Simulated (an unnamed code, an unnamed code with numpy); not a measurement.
# Strain and the band edges of SiO2, part 2 of 2

Wanted: volume and shear deformation potentials of SiO2, with elastic constants from the same runs. The cell was relaxed beforehand at this level; its volume lies 1.9 % over that of the starting entry.

unnamed code; DFT PBEsol, scalar-relativistic, plane waves, PAW; PAW set soft_1.

So far, gap on the ground-state mesh (eV): step 2 (tight relaxation) 5.70; step 3 (effective masses) 5.70.

## Step 7: Strained cell: along x, -0.5 %

The same strain reversed: the difference of the two runs gives the linear term.

The cell differs from the one that the last finished run ended in (a 8.374 → 8.290 Å).

Contents of input.yaml:

```yaml
crystal:
  lattice:
    - [8.290454475, 0.0, 0.0]
    - [0.0, 4.4158591346, 2.503704729]
    - [0.0, -4.4158591346, 2.503704729]
  atoms:
    - { symbol: Si, position: [0.9373488857, 0.6691765983, 0.3398684996] }
    - { symbol: Si, position: [0.4373488857, 0.3398684996, 0.6691765983] }
    - { symbol: Si, position: [0.5626511143, 0.6691765983, 0.3398684996] }
    - { symbol: Si, position: [0.0626511143, 0.3398684996, 0.6691765983] }
    - { symbol: O, position: [0.0, 0.6023488593, 0.6023488593] }
    - { symbol: O, position: [0.5417418945, 0.0313626782, 0.4637983089] }
    - { symbol: O, position: [0.25, 0.2628445502, 0.5780505512] }
    - { symbol: O, position: [0.4582581055, 0.4637983089, 0.0313626782] }
    - { symbol: O, position: [0.75, 0.5780505512, 0.2628445502] }
    - { symbol: O, position: [0.0417418945, 0.4637983089, 0.0313626782] }
    - { symbol: O, position: [0.5, 0.6023488593, 0.6023488593] }
    - { symbol: O, position: [0.9582581055, 0.0313626782, 0.4637983089] }
kpoints:
  mp_grid: { grid: [2, 4, 4] }
hamiltonian:
  xc: pbesol
  pseudopotentials: { kind: paw, paw: { folder: soft_1 }, xc_functional: pbe }
scf:
  occupations: { method: gaussian, width: 0.01 }
  n_extra_bands: 11
output:
  forces: true
  stress: true
  eigenvalues: true
  eigenstates: { kpoints: [[0.0, 0.0, 0.0], [0.0, 0.0, 0.0]] }
  write_potential: true
  volumetric_format: npy
basis:
  ecutwfc: 600.0
relax:
  adjacent_minimum: "off"
  f_tol: 0.002
  max_steps: 30
```

Command:

```console
dft run input.yaml --threads 8 --pin off --max-ram 16384MiB --backend cpu --events-out ev --progress --plain --runs-dir out
```

Numbers of over 12 decimals in the logs are rounded to 6 here.

Output:

```text
[...]
Crystal: 12 atoms, lattice volume = 183.319 Å³
Basis set: ecut = 600 eV, 6123 PW (Γ), exchange–correlation on 144×90×90 points (8 copies of the dense FFT grid, shifted against one another)
Bands: 43, of which v1, the nominal top of the filled ones, is band 32 counted from 1 (31 counted from 0)
Symmetry: 4 space group operations
[...]
- { symbol: O, position: [0, 0.602669, 0.602669] }
    - { symbol: O, position: [0.543718, 0.032442, 0.466304] }
    - { symbol: O, position: [0.25, 0.258804, 0.574205] }
    - { symbol: O, position: [0.456282, 0.466304, 0.032442] }
    - { symbol: O, position: [0.75, 0.574205, 0.258804] }
    - { symbol: O, position: [0.043718, 0.466304, 0.032442] }
    - { symbol: O, position: [0.5, 0.602669, 0.602669] }
    - { symbol: O, position: [0.956282, 0.032442, 0.466304] }
[key lines of the parts left out:]
SCF converged after 2 iterations
Free energy (F): -6986.560761 eV
Fermi energy:    3.484764 eV
P = ⅓ Tr σ = 0.1567 GPa (1.567 kbar)
```

Wall time 14 s (8 threads of Arm Neoverse V2, shared host); peak memory 0.88 GiB; 1.8 min of CPU time.

Step by step:

| step | energy less that of the first step (eV) | largest force component (eV/Å) |
| --- | --- | --- |
| 1 | 0.0000 | 0.1790 |
| 2 | -0.0015 | 0.1066 |
| 3 | -0.0032 | 0.0332 |
| 4 | -0.0040 | 0.0087 |
| 5 | -0.0040 | 0.0017 |
| 6 | -0.0040 | 0.0017 |

The run keeps the 4 symmetry operations that it works with, so distortions that break them were not tested.

The atoms that moved most (Å):

| atom | dx | dy | dz | length |
| --- | --- | --- | --- | --- |
| O7 | 0.000 | -0.001 | -0.020 | 0.020 |
| O9 | 0.000 | 0.001 | -0.020 | 0.020 |
| O12 | -0.016 | -0.006 | 0.009 | 0.020 |
| O6 | 0.016 | -0.006 | 0.009 | 0.020 |
| O10 | 0.016 | 0.006 | 0.009 | 0.020 |
| O8 | -0.016 | 0.006 | 0.009 | 0.020 |

The relaxed structure:

```xyz
12
Lattice="8.2905 0.0000 0.0000 0.0000 4.4159 2.5037 0.0000 -4.4159 2.5037" Properties=species:S:1:pos:R:3 pbc="T T T"
Si    7.7730    1.4549    2.5264
Si    3.6278   -1.4549    2.5264
Si    4.6627    1.4549    2.5264
Si    0.5175   -1.4549    2.5264
O     0.0000    0.0000    3.0178
O     4.5077   -1.9159    1.2487
O     2.0726   -1.3928    2.0856
O     3.7828    1.9159    1.2487
O     6.2178    1.3928    2.0856
O     0.3624    1.9159    1.2487
O     4.1452    0.0000    3.0178
O     7.9280   -1.9159    1.2487
```

From the run's Fermi level; bands 1 to 32 are filled. Levels at the listed points:

| k1 | k2 | k3 | band 30 (eV) | band 31 (eV) | band 32 (eV) | band 33 (eV) | band 34 (eV) | band 35 (eV) |
| --- | --- | --- | --- | --- | --- | --- | --- | --- |
| 0 | 0 | 0 | -3.172 | -2.962 | -2.858 | 2.858 | 5.067 | 5.873 |
| 0 | 0 | 0 | -3.172 | -2.962 | -2.858 | 2.858 | 5.067 | 5.873 |

The relaxation ends 0.3 meV an atom lower, with a largest force component of 0.0017 eV/Å.

## Step 8: Strained cell: along y, +0.5 %

A stretch along y gives the potentials and stresses for that axis.

The cell differs from the one that the last finished run ended in (a 8.290 → 8.332 Å, b 5.076 → 5.095 Å, c 5.076 → 5.095 Å, α 120.9 → 121.1°).

input.yaml: that of step 7 with these lines changed.

```diff
@@ -2,5 +2,5 @@
   lattice:
-    - [8.290454475, 0.0, 0.0]
-    - [0.0, 4.4158591346, 2.503704729]
-    - [0.0, -4.4158591346, 2.503704729]
+    - [8.3321150503, 0.0, 0.0]
+    - [0.0, 4.4379384303, 2.503704729]
+    - [0.0, -4.4379384303, 2.503704729]
   atoms:
```

Output:

```text
[...]
Crystal: 12 atoms, lattice volume = 185.161 Å³
Basis set: ecut = 600 eV, 6191 PW (Γ), exchange–correlation on 144×90×90 points (8 copies of the dense FFT grid, shifted against one another)
Bands: 43, of which v1, the nominal top of the filled ones, is band 32 counted from 1 (31 counted from 0)
Symmetry: 4 space group operations
[...]
- { symbol: O, position: [-3.0978264727702154e-19, 0.599107, 0.599107] }
    - { symbol: O, position: [0.541896, 0.031204, 0.467165] }
    - { symbol: O, position: [0.25, 0.262798, 0.578046] }
    - { symbol: O, position: [0.458104, 0.467165, 0.031204] }
    - { symbol: O, position: [0.75, 0.578046, 0.262798] }
    - { symbol: O, position: [0.041896, 0.467165, 0.031204] }
    - { symbol: O, position: [0.5, 0.599107, 0.599107] }
    - { symbol: O, position: [0.958104, 0.031204, 0.467165] }
[key lines of the parts left out:]
SCF converged after 6 iterations
Free energy (F): -6986.560943 eV
Fermi energy:    3.412251 eV
P = ⅓ Tr σ = -0.1474 GPa (-1.474 kbar)
```

The job ended after 13 s (8 threads; peak memory 0.89 GiB).

From the run's Fermi level; bands 1 to 32 are filled. Levels at the listed points:

| k1 | k2 | k3 | band 30 (eV) | band 31 (eV) | band 32 (eV) | band 33 (eV) | band 34 (eV) | band 35 (eV) |
| --- | --- | --- | --- | --- | --- | --- | --- | --- |
| 0 | 0 | 0 | -3.141 | -2.938 | -2.845 | 2.845 | 5.054 | 5.834 |
| 0 | 0 | 0 | -3.141 | -2.938 | -2.845 | 2.845 | 5.054 | 5.834 |

The relaxation ends 0.3 meV an atom lower, with a largest force component of 5.5e-4 eV/Å.

## Step 9: Strained cell: along y, -0.5 %

The opposite sign, so that central differences cancel the even orders.

The cell differs from the one that the last finished run ended in (b 5.095 → 5.057 Å, c 5.095 → 5.057 Å, α 121.1 → 120.6°).

input.yaml: that of step 8 with these lines changed.

```diff
@@ -3,4 +3,4 @@
     - [8.3321150503, 0.0, 0.0]
-    - [0.0, 4.4379384303, 2.503704729]
-    - [0.0, -4.4379384303, 2.503704729]
+    - [0.0, 4.3937798389, 2.503704729]
+    - [0.0, -4.3937798389, 2.503704729]
   atoms:
```

Output:

```text
[...]
Crystal: 12 atoms, lattice volume = 183.319 Å³
Basis set: ecut = 600 eV, 6107 PW (Γ), exchange–correlation on 144×90×90 points (8 copies of the dense FFT grid, shifted against one another)
Bands: 43, of which v1, the nominal top of the filled ones, is band 32 counted from 1 (31 counted from 0)
Symmetry: 4 space group operations
[...]
- { symbol: O, position: [0, 0.605464, 0.605464] }
    - { symbol: O, position: [0.541570, 0.031549, 0.460530] }
    - { symbol: O, position: [0.25, 0.262868, 0.578093] }
    - { symbol: O, position: [0.458430, 0.460530, 0.031549] }
    - { symbol: O, position: [0.75, 0.578093, 0.262868] }
    - { symbol: O, position: [0.041570, 0.460530, 0.031549] }
    - { symbol: O, position: [0.5, 0.605464, 0.605464] }
    - { symbol: O, position: [0.958430, 0.031549, 0.460530] }
[key lines of the parts left out:]
SCF converged after 6 iterations
Free energy (F): -6986.560976 eV
Fermi energy:    3.489204 eV
P = ⅓ Tr σ = 0.1452 GPa (1.452 kbar)
```

Elapsed: 12 s, on 8 threads; peak memory 0.89 GiB; 94 s of CPU time.

From the run's Fermi level; bands 1 to 32 are filled. Levels at the listed points:

| k1 | k2 | k3 | band 30 (eV) | band 31 (eV) | band 32 (eV) | band 33 (eV) | band 34 (eV) | band 35 (eV) |
| --- | --- | --- | --- | --- | --- | --- | --- | --- |
| 0 | 0 | 0 | -3.229 | -2.969 | -2.855 | 2.855 | 5.069 | 5.85 |
| 0 | 0 | 0 | -3.229 | -2.969 | -2.855 | 2.855 | 5.069 | 5.85 |

The relaxation ends 0.3 meV an atom lower, with a largest force component of 0.0010 eV/Å.

## Step 10: Strained cell: along z, +0.5 %

A stretch along z gives the potentials and stresses for that axis.

The cell differs from the one that the last finished run ended in (b 5.057 → 5.082 Å, c 5.057 → 5.082 Å).

input.yaml: that of step 9 with these lines changed.

```diff
@@ -3,4 +3,4 @@
     - [8.3321150503, 0.0, 0.0]
-    - [0.0, 4.3937798389, 2.503704729]
-    - [0.0, -4.3937798389, 2.503704729]
+    - [0.0, 4.4158591346, 2.5162232527]
+    - [0.0, -4.4158591346, 2.5162232527]
   atoms:
```

Output:

```text
[...]
Crystal: 12 atoms, lattice volume = 185.161 Å³
Basis set: ecut = 600 eV, 6191 PW (Γ), exchange–correlation on 144×90×90 points (8 copies of the dense FFT grid, shifted against one another)
Bands: 43, of which v1, the nominal top of the filled ones, is band 32 counted from 1 (31 counted from 0)
Symmetry: 4 space group operations
[...]
- { symbol: O, position: [0, 0.599919, 0.599919] }
    - { symbol: O, position: [0.540967, 0.031005, 0.465165] }
    - { symbol: O, position: [0.250000, 0.263404, 0.580417] }
    - { symbol: O, position: [0.459033, 0.465165, 0.031005] }
    - { symbol: O, position: [0.750000, 0.580417, 0.263404] }
    - { symbol: O, position: [0.040967, 0.465165, 0.031005] }
    - { symbol: O, position: [0.500000, 0.599919, 0.599919] }
    - { symbol: O, position: [0.959033, 0.031005, 0.465165] }
[key lines of the parts left out:]
SCF converged after 5 iterations
Free energy (F): -6986.561032 eV
Fermi energy:    3.414889 eV
P = ⅓ Tr σ = -0.0706 GPa (-0.706 kbar)
```

The job ended after 12 s (8 threads; peak memory 0.88 GiB).

From the run's Fermi level; bands 1 to 32 are filled. Levels at the listed points:

| k1 | k2 | k3 | band 30 (eV) | band 31 (eV) | band 32 (eV) | band 33 (eV) | band 34 (eV) | band 35 (eV) |
| --- | --- | --- | --- | --- | --- | --- | --- | --- |
| 0 | 0 | 0 | -3.17 | -2.947 | -2.845 | 2.845 | 5.039 | 5.836 |
| 0 | 0 | 0 | -3.17 | -2.947 | -2.845 | 2.845 | 5.039 | 5.836 |

The relaxation ends 0.3 meV an atom lower, with a largest force component of 1.2e-4 eV/Å.

## Step 11: Strained cell: along z, -0.5 %

The opposite sign, so that central differences cancel the even orders.

The cell differs from the one that the last finished run ended in (b 5.082 → 5.070 Å, c 5.082 → 5.070 Å, α 120.6 → 121.1°).

input.yaml: that of step 10 with these lines changed.

```diff
@@ -3,4 +3,4 @@
     - [8.3321150503, 0.0, 0.0]
-    - [0.0, 4.4158591346, 2.5162232527]
-    - [0.0, -4.4158591346, 2.5162232527]
+    - [0.0, 4.4158591346, 2.4911862054]
+    - [0.0, -4.4158591346, 2.4911862054]
   atoms:
```

Output:

```text
[...]
Crystal: 12 atoms, lattice volume = 183.319 Å³
Basis set: ecut = 600 eV, 6133 PW (Γ), exchange–correlation on 144×90×90 points (8 copies of the dense FFT grid, shifted against one another)
Bands: 43, of which v1, the nominal top of the filled ones, is band 32 counted from 1 (31 counted from 0)
Symmetry: 4 space group operations
[...]
- { symbol: O, position: [0, 0.604767, 0.604767] }
    - { symbol: O, position: [0.542498, 0.031695, 0.462423] }
    - { symbol: O, position: [0.25, 0.262309, 0.575745] }
    - { symbol: O, position: [0.457502, 0.462423, 0.031695] }
    - { symbol: O, position: [0.75, 0.575745, 0.262309] }
    - { symbol: O, position: [0.042498, 0.462423, 0.031695] }
    - { symbol: O, position: [0.5, 0.604767, 0.604767] }
    - { symbol: O, position: [0.957502, 0.031695, 0.462423] }
[key lines of the parts left out:]
SCF converged after 5 iterations
Free energy (F): -6986.561052 eV
Fermi energy:    3.486470 eV
P = ⅓ Tr σ = 0.0680 GPa (0.680 kbar)
```

It took 12 s on 8 threads; peak memory 0.88 GiB.

From the run's Fermi level; bands 1 to 32 are filled. Levels at the listed points:

| k1 | k2 | k3 | band 30 (eV) | band 31 (eV) | band 32 (eV) | band 33 (eV) | band 34 (eV) | band 35 (eV) |
| --- | --- | --- | --- | --- | --- | --- | --- | --- |
| 0 | 0 | 0 | -3.199 | -2.962 | -2.854 | 2.854 | 5.084 | 5.848 |
| 0 | 0 | 0 | -3.199 | -2.962 | -2.854 | 2.854 | 5.084 | 5.848 |

The relaxation ends 0.3 meV an atom lower, with a largest force component of 1.0e-4 eV/Å.

## Step 12: Deformation potentials

Levels of different cells share no zero. Differences between bands need none; single edges are taken against the potential at the nuclei.

This step: DFT PBEsol, scalar-relativistic, plane waves, PAW; PAW set soft_1 (unnamed code with numpy post-processing).

This step gave:

```
modulus for uniform scaling (Voigt)     : 24.8 GPa
conduction volume potential             : -0.267 eV, from the electrostatic potential at the nuclei
valence volume potential                : 2.07 eV, from the electrostatic potential at the nuclei
longitudinal constants                  : 84.8, 70.8, 65.2 GPa, along x, y and z of the run's Cartesian frame, ions relaxed
effective acoustic potentials           : 0.35, 2.24 eV, electrons and holes, as the scattering model takes them: the volume part, with a shear part where a uniaxial potential or b and d were obtained; below cubic symmetry the r.m.s. over the strain directions that were run, each counted once
bulk modulus                            : 22.9 GPa
volume deformation potential of the gap : -2.337 eV, dE_gap/dlnV
pressure coefficient of the gap         : 98.8 meV/GPa
```

Central differences at +-0.005; hydro per unit volume strain; mean over a degenerate set; potential at the nuclei: smooth potential under a Gaussian of 0.2 Å, mean over atoms; neither reference gives absolute potentials. Deformation, by row:

| strain | band | point | kx (Å⁻¹) | ky (Å⁻¹) | kz (Å⁻¹) | dE/d(strain), from the electrostatic potential at the nuclei (eV) | the same from the deepest semicore band (eV) | lowest branch less the mean (eV) | highest branch less the mean (eV) |
| --- | --- | --- | --- | --- | --- | --- | --- | --- | --- |
| hydro | conduction | Γ | 0 | 0 | 0 | -0.267 | - | - | - |
| hydro | valence | Γ | 0 | 0 | 0 | 2.07 | - | - | - |
| xx | conduction | Γ | 0 | 0 | 0 | -0.15 | - | - | - |
| xx | valence | Γ | 0 | 0 | 0 | 3.17 | - | - | - |
| yy | conduction | Γ | 0 | 0 | 0 | -0.584 | - | - | - |
| yy | valence | Γ | 0 | 0 | 0 | 1.47 | - | - | - |
| zz | conduction | Γ | 0 | 0 | 0 | -0.051 | - | - | - |
| zz | valence | Γ | 0 | 0 | 0 | 1.705 | - | - | - |

One per cent more volume, by uniform scaling, moves the gap of 5.70 eV by -23 meV.

## Step 13: Outcome

- modulus for uniform scaling (Voigt): 24.8 GPa
- conduction volume potential: -0.267 eV, from the electrostatic potential at the nuclei
- valence volume potential: 2.07 eV, from the electrostatic potential at the nuclei
- longitudinal constants: 84.8, 70.8, 65.2 GPa, along x, y and z of the run's Cartesian frame, ions relaxed
- effective acoustic potentials: 0.35, 2.24 eV, electrons and holes, as the scattering model takes them: the volume part, with a shear part where a uniaxial potential or b and d were obtained; below cubic symmetry the r.m.s. over the strain directions that were run, each counted once
- bulk modulus: 22.9 GPa
- volume deformation potential of the gap: -2.337 eV, dE_gap/dlnV
- pressure coefficient of the gap: 98.8 meV/GPa

**Reading.** The gap changes by -2.34 eV per unit of uniform volume strain, and by 99 meV per GPa of hydrostatic pressure. Uniform shrinking of the cell opens the gap. Differences between bands need no reference. Shifts of a single edge depend on the reference, and the one used here is not absolute. The PAW files were made for PBE, whichever functional acts on the valence electrons.

[Launcher and loader lines and one remark on files are left out of these logs.]

[Logs are printed without paths, hosts, clocks, repeated set-up lines and the standing remarks that a program may print on its own settings, such as how far it seeks lower states.]

[Hosts, paths, dates, database ids (printed as entryN), source tags and the programs' standing remarks are cut or masked in the printed files.]
